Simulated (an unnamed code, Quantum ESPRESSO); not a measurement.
**CaTl (Pm-3m): faulty phonon inputs**

Wanted: the program's answer to mistakes in the inputs for CaTl (Pm-3m).

Main program and level: Quantum ESPRESSO 7.5; DFT PBEsol, scalar-relativistic, plane waves, PseudoDojo norm-conserving pseudopotentials.

This is a report of a sequence of runs, with most program output left out.

### 1. Set-up

Symmetry: Pm-3m, No. 221, cubic system. The conventional cell has a = 3.826 Å, b = 3.826 Å, c = 3.826 Å, α = 90.00°, β = 90.00°, γ = 90.00°. Ca has 8 Tl at 3.31 Å nearest. Nearest to Tl lie 8 Ca at 3.31 Å. Farther neighbours are not listed.

Structure file:

```cif
data_structure
_symmetry_space_group_name_H-M 'P 1'
_symmetry_Int_Tables_number 1
_cell_length_a 3.8257
_cell_length_b 3.8257
_cell_length_c 3.8257
_cell_angle_alpha 90.000
_cell_angle_beta 90.000
_cell_angle_gamma 90.000
_cell_volume 55.99
loop_
_atom_site_label
_atom_site_type_symbol
_atom_site_fract_x
_atom_site_fract_y
_atom_site_fract_z
_atom_site_occupancy
Ca1 Ca 0.00000 0.00000 0.00000 1
Tl2 Tl 0.50000 0.50000 0.50000 1
```

### 2. Ground state

Perturbation theory inherits every error of the wavefunctions, so the threshold is set near the limit of the arithmetic. Occupations are smeared.

scf.in reads:

```
&CONTROL
  calculation = 'scf'
  prefix      = 'x'
  outdir      = './tmp'
  pseudo_dir  = './pseudo'
  tprnfor     = .true.
  tstress     = .true.
/
&SYSTEM
  ibrav       = 0
  nat         = 2
  ntyp        = 2
  ecutwfc     = 68.0
  occupations = 'smearing'
  smearing    = 'mv'
  degauss     = 0.02
/
&ELECTRONS
  conv_thr         = 1.0d-12
  mixing_beta      = 0.7
  electron_maxstep = 100
/
ATOMIC_SPECIES
 Ca     40.0780  Ca.upf
 Tl    204.3800  Tl.upf
CELL_PARAMETERS angstrom
     3.825690237    0.000000000    0.000000000
     0.000000000    3.825690237    0.000000000
     0.000000000    0.000000000    3.825690237
ATOMIC_POSITIONS crystal
 Ca     0.000000000   0.000000000   0.000000000
 Tl     0.500000000   0.500000000   0.500000000
K_POINTS automatic
 8 8 8 0 0 0
```

The run is started by

```bash
OMP_NUM_THREADS=1 mpirun -n 4 pw.x -nk 4 -in scf.in > scf.out
```

Elapsed: 8.5 s, on 4 MPI ranks of Arm Neoverse V2, shared host.

Read from the output:

| Quantity | Value |
| --- | --- |
| volume per atom | 28.00 Å³ |
| pressure | -0.002 GPa |
| gap on the k-mesh | 0 eV |

The cell stands at -0.002 GPa, close enough for phonons.

### 3. Zone-centre response

At q = 0 one unit cell holds all displacements; symmetry groups them into irreducible representations that are solved one by one. With smeared occupations no response to a homogeneous field can be asked.

ph.in reads:

```
phonons
&INPUTPH
  prefix       = 'x'
  outdir       = './tmp'
  fildyn       = 'g.dyn'
  tr2_ph       = 1.0d-18
  alpha_mix(1) = 0.4
  nmix_ph      = 8
/
0.000000000 0.000000000 0.000000000
```

The run is started by

```bash
OMP_NUM_THREADS=1 mpirun -n 4 ph.x -nk 4 -in ph.in > ph.out
```

Elapsed: 100 s, on 4 MPI ranks.

Numbers from this step:

* largest acoustic frequency at the zone centre before the sum rule: -11.93 cm⁻¹
* highest optical zone-centre mode (no LO-TO term): 132.4 cm⁻¹
* lowest optical zone-centre mode: 132.4 cm⁻¹

Optical modes; normalised displacements of the dynamical-matrix file. Modes at Γ, with each element's share of the kinetic energy:

```tsv
mode	frequency (cm⁻¹)	symmetry	Ca %	Tl %
1	132.4	T1u	82	18
2	132.4	T1u	82	18
3	132.4	T1u	82	18
```

Displacements in mode 3 (132.4 cm⁻¹), the largest set to 1:
```
Ca1  1.00  0.00  0.00
Tl2 -0.20  0.00  0.00
```

The acoustic modes at Γ come out as far as 11.9 cm⁻¹ from zero, where they should vanish, a sizeable error of basis and grid or of the response kernel of this functional.

### 4. Self-consistent run for the response: an atom off its rest

Changes to scf.in since step 2:

```diff
@@ -18,5 +18,5 @@
 &ELECTRONS
-  conv_thr         = 1.0d-12
+  conv_thr         = 1.0d-10
   mixing_beta      = 0.7
-  electron_maxstep = 100
+  electron_maxstep = 60
 /
@@ -30,3 +30,3 @@
 ATOMIC_POSITIONS crystal
- Ca     0.000000000   0.000000000   0.000000000
+ Ca     0.039208611   0.013069537   0.000000000
  Tl     0.500000000   0.500000000   0.500000000
```

The run is started by

```bash
OMP_NUM_THREADS=1 mpirun -n 4 pw.x -nk 4 -in scf.in > scf.out
```

The job ended after 37 s (4 MPI ranks; 2.5 min of CPU time).

The run ended normally, but on settings that are not sound.

The fault: an atom off its rest; the pressure is 0.219 GPa against -0.002 GPa in the sound run.

Away from a minimum forces act and symmetry drops; the atoms have to be relaxed first.

### 5. Linear response at Γ: an atom off its rest

The response is run on the faulty ground state of the step before.

It starts from a fresh copy of the ground state of step 4.

ph.in reads:

```
phonons
&INPUTPH
  prefix       = 'x'
  outdir       = './tmp'
  fildyn       = 'b.dyn'
  tr2_ph       = 1.0d-18
  alpha_mix(1) = 0.4
  nmix_ph      = 8
  niter_ph     = 50
/
0.000000000 0.000000000 0.000000000
```

The run is started by

```bash
OMP_NUM_THREADS=1 mpirun -n 4 ph.x -nk 4 -in ph.in > ph.out
```

The job ended after 4 min (4 MPI ranks).

The run was cut off at its time limit.

The fault: an atom off its rest.

Away from a minimum forces act and symmetry drops; the atoms have to be relaxed first.

### 6. Self-consistent run for the response: a wrong count of atoms

A fault is put into the input on purpose.

Changes to scf.in since step 4:

```diff
@@ -10,3 +10,3 @@
   ibrav       = 0
-  nat         = 2
+  nat         = 3
   ntyp        = 2
@@ -30,3 +30,3 @@
 ATOMIC_POSITIONS crystal
- Ca     0.039208611   0.013069537   0.000000000
+ Ca     0.000000000   0.000000000   0.000000000
  Tl     0.500000000   0.500000000   0.500000000
```

The run is started by

```bash
OMP_NUM_THREADS=1 mpirun -n 4 pw.x -nk 4 -in scf.in > scf.out
```

The job ended after 0.51 s (4 MPI ranks).

The program refused the input: “Error in routine read_cards (3): wrong number of columns in ATOMIC_POSITIONS”.

The fault: a wrong count of atoms.

The count has to match the list of positions.

### 7. Results

| Quantity | Value |
| --- | --- |
| An atom off its rest (pw.x) | ran to the end; the pressure is 0.219 GPa against -0.002 GPa in the sound run |
| An atom off its rest (ph.x) | cut off at the time limit |
| A wrong count of atoms (pw.x) | refused: Error in routine read_cards (3): wrong number of columns in ATOMIC_POSITIONS |

In words: An error message ends the chain for a wrong count of atoms. With an atom off its rest the run met its time limit without a result.

[Host names and launcher messages were left out of these logs when they were recorded.]

[Logs are printed without paths, hosts, clocks, repeated set-up lines and the standing remarks that a program may print on its own settings, such as how far it seeks lower states.]

[Hosts, paths, dates, database ids (printed as entryN), source tags and the programs' standing remarks are cut or masked in the printed files.]
